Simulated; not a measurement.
## What goes wrong in a band-gap calculation: Ga2O3 (C2/m)

A sound r2SCAN run on Ga2O3 (C2/m) is set beside faulty ones.

Main program and level: unnamed code; DFT, r2SCAN, plane waves, PAW.

**1. The starting structure**

Symmetry: C2/m, No. 12, monoclinic system. The conventional cell has a = 12.214 Å, b = 3.037 Å, c = 5.798 Å, α = 90.00°, β = 103.83°, γ = 90.00°. Ga has 4 O at 1.83 to 1.86 Å nearest. Nearest to Ga lie 6 O at 1.94 to 2.07 Å. Nearest to O lie 3 Ga at 1.83 to 1.94 Å. O has 4 Ga at 1.86 to 2.07 Å nearest. O has 3 Ga at 1.83 to 1.94 Å nearest. Farther neighbours and most contacts between anions are not listed.

The cell and positions come from the Crystallography Open Database and are kept as given unless a step says otherwise. The default PAW set here is soft_2. Its files were made with PBE.

**2. The sound run: r2SCAN bands**

The cheap functional maps the bands first; the places of the edges decide which points the dearer methods must see.

Contents of input.yaml:

```yaml
crystal:
  lattice:
    - [6.107, -1.51855, 0.0]
    - [6.107, 1.51855, 0.0]
    - [-1.3859888959, 0.0, 5.630008738]
  atoms:
    - { symbol: Ga, position: [0.0905, 0.0905, 0.7946] }
    - { symbol: Ga, position: [0.9095, 0.9095, 0.2054] }
    - { symbol: Ga, position: [0.65866, 0.65866, 0.31402] }
    - { symbol: Ga, position: [0.34134, 0.34134, 0.68598] }
    - { symbol: O, position: [0.1645, 0.1645, 0.1098] }
    - { symbol: O, position: [0.8355, 0.8355, 0.8902] }
    - { symbol: O, position: [0.1733, 0.1733, 0.5632] }
    - { symbol: O, position: [0.8267, 0.8267, 0.4368] }
    - { symbol: O, position: [0.4959, 0.4959, 0.2566] }
    - { symbol: O, position: [0.5041, 0.5041, 0.7434] }
kpoints:
  mp_grid: { grid: [8, 8, 4] }
  band_path:
    path:
      - [[0.0, 0.0, 0.0], [-0.2663944, 0.2663944, 0.0]]
      - [[-0.7336056, -0.2663944, 0.0], [-0.5, -0.5, 0.0], [0.0, 0.0, 0.0], [-0.5, -0.5, 0.5], [-0.74186107, -0.25813893, 0.5]]
      - [[-0.25813893, 0.25813893, 0.5], [0.0, 0.0, 0.5], [0.0, 0.0, 0.0]]
      - [[-0.5, 0.0, 0.5], [0.0, 0.0, 0.0], [-0.5, 0.0, 0.0]]
    npoints: 10
hamiltonian:
  xc: r2scan
scf:
  occupations: { method: fermi_dirac, width: 0.02 }
  n_extra_bands: 7
output:
  eigenvalues: true
  forces: true
  stress: true
  write_density: true
  write_potential: true
  elf: true
  volumetric_format: npy
```

Command:

```
$ dft run input.yaml --threads 3 --pin off --max-ram 92160MiB --backend cuda --events-out ev --progress --plain --runs-dir out --devices 1 --max-vram 13GiB
```

Numbers of over 12 decimals in the logs are rounded to 6 here.

What it wrote:

```text
basis.fft_grid_basis auto: the FFT boxes are laid along the combinations [[1, -1, 0], [0, 1, 0], [0, 0, 1]] of the cell's own vectors, 3.037, 6.293 and 5.798 Å long. The dense box has 24×48×45 points. Along the cell's own vectors, as sized, it would have 48×48×45, 2.00 times as many. Of the 4 symmetry operations that the crystal satisfies within crystal.symmetry.tolerance (time reversal apart; of a slab, those that k [...]
scf.n_extra_bands = 7 over 44 filled bands (N_el = 88.0): the run solves 51 bands
GPUs: using 1 of 1 available (devices: 1).
Engine: dft, x86_64-unknown-linux-gnu
Pseudopotentials: kind: paw
Pseudopotential: Ga, paw, valence charge 13, recommended cutoff 500 eV (meta_gga), Ga.paw
Pseudopotential: O, paw, valence charge 6, recommended cutoff 500 eV (meta_gga), O.paw
Functional definition: r2SCAN
  parameter k0 = 0.174
  parameter k1 = 0.065
  parameter a1 = 4.9479
  exchange = r2scan_x(k0 = k0, k1 = k1, a1 = a1)
  correlation = r2scan_c
device memory: the entry about to start is reckoned to put 4.1 GiB on a device that reports 25.9 GiB free (of which the cap on the GPU budget leaves the run 13.0 GiB)
GPU FFT provider: cuFFT
GPU libraries: cuBLAS 13.8.2, cuFFT 12.4.0, cuSOLVER 12.3.4
Crystal: 10 atoms, lattice volume = 104.423 Å³
Basis set: ecut = 500 eV, 2661 PW (Γ), FFT grids on a1−a2, a2, a3, exchange–correlation on 96×192×180 points (64 copies of the dense FFT grid, shifted against one another)
Bands: 51, of which v1, the nominal top of the filled ones, is band 44 counted from 1 (43 counted from 0)
Symmetry: 4 space group operations
Space group: C2/m (ITA 12), of the structure as read, at distance tolerance 4.7e-5 Å
k-points: 78 of 256
Non-local potential: Ga, projectors of the file, l = 0: 2, l = 1: 2, l = 2: 3, l = 3: 1
Non-local potential: O, projectors of the file, l = 0: 2, l = 1: 2, l = 2: 1
PAW form: soft (Blöchl's): semilocal exchange-correlation on the pseudo side does not see the compensation charge
PAW frozen core: Ga, regenerated for the run's functional (the file was generated under x = pbe(κ = 0.804, μ = 0.219515), c = pbe(β = 0.066725))
PAW frozen core: O, regenerated for the run's functional (the file was generated under x = pbe(κ = 0.804, μ = 0.219515), c = pbe(β = 0.066725))
PAW one-centre angular grid: Ga, 590 points (default); XC on 160 Gauss nodes
PAW one-centre angular grid: O, 302 points (default); XC on 160 Gauss nodes
Initial density: superposition of atomic densities (neutral atoms: chi_scale 0, normalization atom), corrected by the library's trained network
Initial wavefunctions: pseudopotential atomic-orbital guess
GPU buffer pool allocated for 51840 grid points (all kernels)
[...]
SCF iter   6: F=—  HF=-18577.838629 eV  |F-HF|=—  |Δ(HF+E_count)|=   3.06e-4  Δρ=5.18e-5  dr2=2.12e-6  dr2_τ=2.90e-7  ethr=1.60e-8  ⟨swp⟩=2.0  Hψ=7246  notcnv=0  defer=164
SCF iter   7: F=—  HF=-18577.838629 eV  |F-HF|=—  |Δ(HF+E_count)|=   6.73e-7  Δρ=1.33e-5  dr2=1.66e-7  dr2_τ=1.08e-8  ethr=2.41e-9  ⟨swp⟩=2.0  Hψ=7189  notcnv=0  defer=164
SCF iter   8: F=-18577.838629 eV  HF=-18577.838629 eV  |F-HF|=1.66e-8  |Δ(HF+E_count)|=   1.29e-7  Δρ=5.04e-6  dr2=2.61e-8  dr2_τ=1.85e-9  ethr=1.14e-10  ⟨swp⟩=14.9  Hψ=35821  notcnv=0
SCF 1 converged in 8 iterations: F = -18577.838629 eV  dr2 = 2.61e-8
[...]
device memory: the entry about to start is reckoned to put 2.6 GiB on a device that reports 22.8 GiB free (of which the cap on the GPU budget leaves the run 13.0 GiB)
NSCF: frozen V_eff on 94 k-points
SCF converged after 8 iterations
Free energy (F): -18577.838629 eV
Harris-Foulkes:  -18577.838629 eV  (|F-HF|=1.66e-8)
Internal energy: -18577.838629 eV  (E = F + TS)
E sigma→0 (E₀):  -18577.838629 eV
Fermi energy:    9.334995 eV
--- Per-component energies (eV) ---
  E_band       = -151.292056
  E_kinetic    = 1525.661097
  E_local      = -9105.869611  (includes V_loc(G=0)·N_el)
  E_nonlocal   = 2029.773542
  E_hartree    = 4101.648440
  E_xc         = -684.277251
  E_vxc        = -863.634108  (∫ρ·V_xc dr)
  E_paw        = -9017.203358  (= ΣΔE_a)
  E_vpaw       = -1992.250424  (= ΣTr[D̂ρ^β])
  E_aug_tail   = 0.006025  (compensation charges beyond the density's cutoff)
  E_vtau       = 51.719231  (kinetic-family band-sum trace: ∫τ·v_τ [+ j·A + Jᵃ·Aᵃ] dr)
  E_ewald      = -7424.773589
  E_core_change = -2.803925  (= ΣΔE_core)
  E_smearing   = -0.000000  (= −TS)
  E_closure    = 0.000000  (closes the sum)
  Σ components = -18577.838629   (vs F -18577.838629, Δ=0.00e0)
--- Forces (eV/Å), atoms counted from 1 ---
  atom   1  Ga     0.09816277    -0.00000000     0.04867476
  atom   2  Ga    -0.09816277     0.00000000    -0.04867476
  atom   3  Ga     0.01170286    -0.00000000     0.07367168
  atom   4  Ga    -0.01170286     0.00000000    -0.07367168
  atom   5  O     -0.00621269     0.00000000    -0.11013792
  atom   6  O      0.00621269    -0.00000000     0.11013792
  atom   7  O     -0.02503147     0.00000000     0.00192798
  atom   8  O      0.02503147    -0.00000000    -0.00192798
  atom   9  O      0.09901952     0.00000000    -0.01240091
  atom  10  O     -0.09901952    -0.00000000     0.01240091
  max |Σ_I F_I| component: 2.78e-17 eV/Å
--- Stress (GPa, compression-positive) ---
        1.342234       0.000000      -0.063648
        0.000000       1.335731      -0.000000
       -0.063643      -0.000000       1.093659
  P = ⅓ Tr σ = 1.2572 GPa (12.572 kbar)
--- Band table (eV; the first three rows and the last of 78) ---
  k-point 0: bands = [... 40 lower, 7.1188, 7.2925, 7.4917, 7.7446, 10.8600, 14.2332, 15.2379, 15.3811, ... 3 higher]
  k-point 1: bands = [... 40 lower, 7.1380, 7.2284, 7.2953, 7.5077, 11.7641, 14.3914, 15.1070, 15.4712, ... 3 higher]
  k-point 2: bands = [... 40 lower, 7.1117, 7.1538, 7.2979, 7.4616, 13.2521, 13.3628, 15.3152, 15.8351, ... 3 higher]
  k-point 77: bands = [... 40 lower, 7.1536, 7.1763, 7.1838, 7.7603, 13.6931, 13.8059, 14.8149, 15.1321, ... 3 higher]
```

It took 28 s on 1 × NVIDIA H100 80GB HBM3 (shared by 6 runs) with 3 threads of AMD EPYC 7R13 (Zen 3), shared host; peak memory 1.2 GiB.

In the SCF lines HF is the Harris–Foulkes energy and dr2 the Hartree energy of the density residual, in eV; the loop may stop once dr2 is under the threshold and the program's other checks hold. Hψ counts applications of the Hamiltonian.

Numbers from this step:

```
pressure             : 1.257 GPa
filled bands         : 44
gap                  : 3.085 eV
valence top at       : k = (-0.548, -0.452, 0.500)
conduction bottom at : Γ
least direct gap     : 3.115 eV
```

The gap is indirect, with the least direct gap 0.03 eV higher.

**3. Faulty input 1**

Contents of input.yaml:

```yaml
crystal:
  lattice:
    - [11.5405572927, -2.8696435692, 0.0]
    - [11.5405572927, 2.8696435692, 0.0]
    - [-2.6191393909, 0.0, 10.6391744554]
  atoms:
    - { symbol: Ga, position: [0.0905, 0.0905, 0.7946] }
    - { symbol: Ga, position: [0.9095, 0.9095, 0.2054] }
    - { symbol: Ga, position: [0.65866, 0.65866, 0.31402] }
    - { symbol: Ga, position: [0.34134, 0.34134, 0.68598] }
    - { symbol: O, position: [0.1645, 0.1645, 0.1098] }
    - { symbol: O, position: [0.8355, 0.8355, 0.8902] }
    - { symbol: O, position: [0.1733, 0.1733, 0.5632] }
    - { symbol: O, position: [0.8267, 0.8267, 0.4368] }
    - { symbol: O, position: [0.4959, 0.4959, 0.2566] }
    - { symbol: O, position: [0.5041, 0.5041, 0.7434] }
kpoints:
  mp_grid: { grid: [4, 4, 2] }
hamiltonian:
  xc: r2scan
scf:
  occupations: { method: fermi_dirac, width: 0.1 }
  n_extra_bands: 7
  max_iter: 50
output:
  eigenvalues: true
  forces: true
  stress: true
```

What it wrote:

```text
[...]
GPUs: using 1 of 1 available (devices: 1).
[...]
GPU FFT provider: cuFFT
GPU libraries: cuBLAS 13.8.2, cuFFT 12.4.0, cuSOLVER 12.3.4
Crystal: 10 atoms, lattice volume = 704.681 Å³
Basis set: ecut = 500 eV, 17919 PW (Γ), FFT grids on a1−a2, a2, a3, exchange–correlation on 180×360×320 points (64 copies of the dense FFT grid, shifted against one another)
Bands: 51, of which v1, the nominal top of the filled ones, is band 44 counted from 1 (43 counted from 0)
Symmetry: 4 space group operations
[...]
k-points: 14 of 32
[...]
GPU buffer pool allocated for 324000 grid points (all kernels)
GPU transforms: local potential and band sums: pruned to the plane-wave sphere, on 45×90×80
[...]
SCF iter   1: F=—  HF=-18531.794775 eV  |F-HF|=—  |Δ(HF+E_count)|=         —  Δρ=3.34e-2  dr2=1.81e1  dr2_τ=6.02e-1  ethr=1.77e-3  ⟨swp⟩=5.9  Hψ=2445  notcnv=0
[...]
SCF iter  14: F=-18531.888970 eV  HF=-18531.888970 eV  |F-HF|=2.37e-8  |Δ(HF+E_count)|=  3.42e-10  Δρ=1.68e-6  dr2=3.99e-8  dr2_τ=1.03e-9  ethr=1.14e-10  ⟨swp⟩=8.2  Hψ=2653  notcnv=0
SCF 1 converged in 14 iterations: F = -18531.888970 eV  dr2 = 3.99e-8
[...]
SCF converged after 14 iterations
Free energy (F): -18531.888970 eV
[...]
Internal energy: -18530.130063 eV  (E = F + TS)
E sigma→0 (E₀):  -18531.009516 eV
Entropy (-TS):   -1.758907 eV (-175.891 meV/atom)
Fermi energy:    -3.903746 eV
[...]
--- Forces (eV/Å), atoms counted from 1 ---
  atom   1  Ga    -0.08829803     0.00000000    -0.01358106
  atom   2  Ga     0.08829803    -0.00000000     0.01358106
  atom   3  Ga     0.00293759     0.00000000    -0.07440819
  atom   4  Ga    -0.00293759    -0.00000000     0.07440819
  atom   5  O     -0.27343383     0.00000000    -0.07394322
  atom   6  O      0.27343383    -0.00000000     0.07394322
  atom   7  O     -0.03179201    -0.00000000     0.11782590
  atom   8  O      0.03179201     0.00000000    -0.11782590
  atom   9  O     -0.20522715     0.00000000    -0.12121366
  atom  10  O      0.20522715    -0.00000000     0.12121366
  max |Σ_I F_I| component: 2.78e-17 eV/Å
--- Stress (GPa, compression-positive) ---
       -1.985942       0.000000      -0.049837
        0.000000      -2.230033       0.000000
       -0.049837       0.000000      -2.004192
  P = ⅓ Tr σ = -2.0734 GPa (-20.734 kbar)
--- Band table (eV; the first three rows and the last of 14) ---
  k-point 0: bands = [... 40 lower, -4.0250, -4.0050, -3.9877, -3.9831, -3.9731, -3.9679, -3.9626, -3.9327, ... 3 higher]
  k-point 1: bands = [... 40 lower, -4.0039, -3.9988, -3.9876, -3.9839, -3.9781, -3.9697, -3.9602, -3.9364, ... 3 higher]
  k-point 2: bands = [... 40 lower, -4.0135, -4.0001, -3.9883, -3.9819, -3.9731, -3.9648, -3.9434, -3.9207, ... 3 higher]
  k-point 13: bands = [... 40 lower, -4.0038, -3.9975, -3.9925, -3.9905, -3.9702, -3.9652, -3.9649, -3.9607, ... 3 higher]
```

The job ended after 9.1 s (1 × NVIDIA H100 80GB HBM3 (shared by 6 runs) with 3 threads; peak memory 1.2 GiB; 13 s of CPU time).

It printed:

```
Fermi energy     : -3.904 eV
pressure         : -2.073 GPa
gap              : -0.005825 eV
least direct gap : 8.47e-4 eV
```

**Question.** What is wrong here?

The run ended normally, though the input holds a fault or crude settings.

The fault: lattice typed in bohr. The numbers were read as ångström, so the cell is 1.89 times too long in every direction and the atoms are nearly free. The gap by band count reads -0.01 eV (the bands overlap) against 3.08 eV.

**4. Faulty input 2**

Edit input.yaml of step 3 so:

```diff
@@ -2,5 +2,5 @@
   lattice:
-    - [11.5405572927, -2.8696435692, 0.0]
-    - [11.5405572927, 2.8696435692, 0.0]
-    - [-2.6191393909, 0.0, 10.6391744554]
+    - [6.107, -1.51855, 0.0]
+    - [6.107, 1.51855, 0.0]
+    - [-1.3859888959, 0.0, 5.630008738]
   atoms:
@@ -17,3 +17,15 @@
 kpoints:
-  mp_grid: { grid: [4, 4, 2] }
+  mp_grid: { grid: [8, 8, 4] }
+  band_path:
+    path:
+      - [0.0, 0.0, 0.0]
+      - [-0.2663944, 0.2663944, 0.0]
+      - [-0.7336056, -0.2663944, 0.0]
+      - [-0.5, -0.5, 0.0]
+      - [-0.5, -0.5, 0.5]
+      - [-0.74186107, -0.25813893, 0.5]
+      - [-0.25813893, 0.25813893, 0.5]
+      - [0.0, 0.0, 0.5]
+      - [-0.548372214, -0.451627786, 0.5]
+    npoints: 1
 hamiltonian:
@@ -21,5 +33,5 @@
 scf:
-  occupations: { method: fermi_dirac, width: 0.1 }
+  occupations: { method: fixed }
   n_extra_bands: 7
-  max_iter: 50
+  max_iter: 3
 output:
```

What it wrote:

```text
basis.fft_grid_basis auto: the FFT boxes are laid along the combinations [[1, -1, 0], [0, 1, 0], [0, 0, 1]] of the cell's own vectors, 3.037, 6.293 and 5.798 Å long. The dense box has 24×48×45 points. Along the cell's own vectors, as sized, it would have 48×48×45, 2.00 times as many. Of the 4 symmetry operations that the crystal satisfies within crystal.symmetry.tolerance (time reversal apart; of a slab, those that k [...]
scf.n_extra_bands = 7 over 44 filled bands (N_el = 88.0): the run solves 51 bands
GPUs: using 1 of 1 available (devices: 1).
Engine: dft, x86_64-unknown-linux-gnu
Pseudopotentials: kind: paw
Pseudopotential: Ga, paw, valence charge 13, recommended cutoff 500 eV (meta_gga), Ga.paw
Pseudopotential: O, paw, valence charge 6, recommended cutoff 500 eV (meta_gga), O.paw
Functional definition: r2SCAN
  parameter k0 = 0.174
  parameter k1 = 0.065
  parameter a1 = 4.9479
  exchange = r2scan_x(k0 = k0, k1 = k1, a1 = a1)
  correlation = r2scan_c
device memory: the entry about to start is reckoned to put 4.1 GiB on a device that reports 34.7 GiB free (of which the cap on the GPU budget leaves the run 13.0 GiB)
GPU FFT provider: cuFFT
GPU libraries: cuBLAS 13.8.2, cuFFT 12.4.0, cuSOLVER 12.3.4
Crystal: 10 atoms, lattice volume = 104.423 Å³
Basis set: ecut = 500 eV, 2661 PW (Γ), FFT grids on a1−a2, a2, a3, exchange–correlation on 96×192×180 points (64 copies of the dense FFT grid, shifted against one another)
Bands: 51, of which v1, the nominal top of the filled ones, is band 44 counted from 1 (43 counted from 0)
Symmetry: 4 space group operations
Space group: C2/m (ITA 12), of the structure as read, at distance tolerance 4.7e-5 Å
k-points: 78 of 256
Non-local potential: Ga, projectors of the file, l = 0: 2, l = 1: 2, l = 2: 3, l = 3: 1
Non-local potential: O, projectors of the file, l = 0: 2, l = 1: 2, l = 2: 1
PAW form: soft (Blöchl's): semilocal exchange-correlation on the pseudo side does not see the compensation charge
PAW frozen core: Ga, regenerated for the run's functional (the file was generated under x = pbe(κ = 0.804, μ = 0.219515), c = pbe(β = 0.066725))
PAW frozen core: O, regenerated for the run's functional (the file was generated under x = pbe(κ = 0.804, μ = 0.219515), c = pbe(β = 0.066725))
PAW one-centre angular grid: Ga, 590 points (default); XC on 160 Gauss nodes
PAW one-centre angular grid: O, 302 points (default); XC on 160 Gauss nodes
Initial density: superposition of atomic densities (neutral atoms: chi_scale 0, normalization atom), corrected by the library's trained network
Initial wavefunctions: pseudopotential atomic-orbital guess
GPU buffer pool allocated for 51840 grid points (all kernels)
GPU transforms: local potential: pruned to the plane-wave sphere, on 24×45×45; band sums: pruned to the plane-wave sphere, on 24×48×45
Functional: x = r2scan, c = r2scan; τ floored in thin density (d = 2e-4 eV/Å³)
SCF iter   1: F=—  HF=-18577.669584 eV  |F-HF|=—  |Δ(HF+E_count)|=         —  Δρ=1.36e-2  dr2=8.53e-2  dr2_τ=4.03e-1  ethr=1.77e-3  ⟨swp⟩=10.0  Hψ=35753  notcnv=0
preconditioner: auto → Resta (q_TF=auto, 2.652 Å⁻¹)  ε∞=4.6  [insulator: Δε(μ)=3.106 eV  Ē_g=17.958 eV  n_scr=34 (ndim 8)  ℏωp=34.1 eV  f_vac=0.015  ε∞_Penn≈4.6]
SCF iter   2: F=—  HF=-18577.839429 eV  |F-HF|=—  |Δ(HF+E_count)|=   1.70e-1  Δρ=6.75e-3  dr2=2.62e-2  dr2_τ=9.84e-4  ethr=9.70e-5  ⟨swp⟩=6.9  Hψ=25245  notcnv=0
SCF iter   3: F=—  HF=-18577.838972 eV  |F-HF|=—  |Δ(HF+E_count)|=   4.58e-4  Δρ=3.50e-3  dr2=4.33e-3  dr2_τ=5.18e-4  ethr=2.98e-5  ⟨swp⟩=5.7  Hψ=23373  notcnv=0
Error: did not converge after 3 iterations: dr2 = 4.33e-3 (threshold 1.00e-7), under the density mixer `msr1`, which `scf.mixing.algorithm: auto` chose by the deck's other keys (type `scf.mixing.algorithm: msr1` to keep it); at k-index 0, counted from 0 in this SCF's own list of k-points, the highest band that the last eigensolve's fill by count filled, 7.738084 eV, and the lowest that it left empty, 10.851832 eV, la [...]
```

The job ended after 15 s (1 × NVIDIA H100 80GB HBM3 (shared by 6 runs) with 3 threads; peak memory 0.91 GiB).

Q: What is wrong here?

The run stopped without converging, so none of its numbers is a property of the system.

The program's message: “Error: did not converge after 3 iterations: dr2 = 4.33e-3 (threshold 1.00e-7), under the density mixer `msr1`, which `scf.mixing.algorithm: auto` chose by the deck's other keys (type `scf.mixing.algor …”

The fault: too few SCF iterations. The loop ends before the density is self-consistent.

(Continued in part 2 of 2.)

[Paths, hosts, dates, memory and timing lines, banners, echoed tables and standing remarks are left out of the program output.]

[Logs are printed without paths, hosts, clocks, repeated set-up lines and the standing remarks that a program may print on its own settings, such as how far it seeks lower states.]

[Runs of the session that timed out or met a known fault of the program may be left out.]

[Cells called generated may have been cut or substituted from an entry of the Crystallography Open Database or the Materials Project.]

[Hosts, paths, dates, database ids (printed as entryN), source tags and the programs' standing remarks are cut or masked in the printed files.]
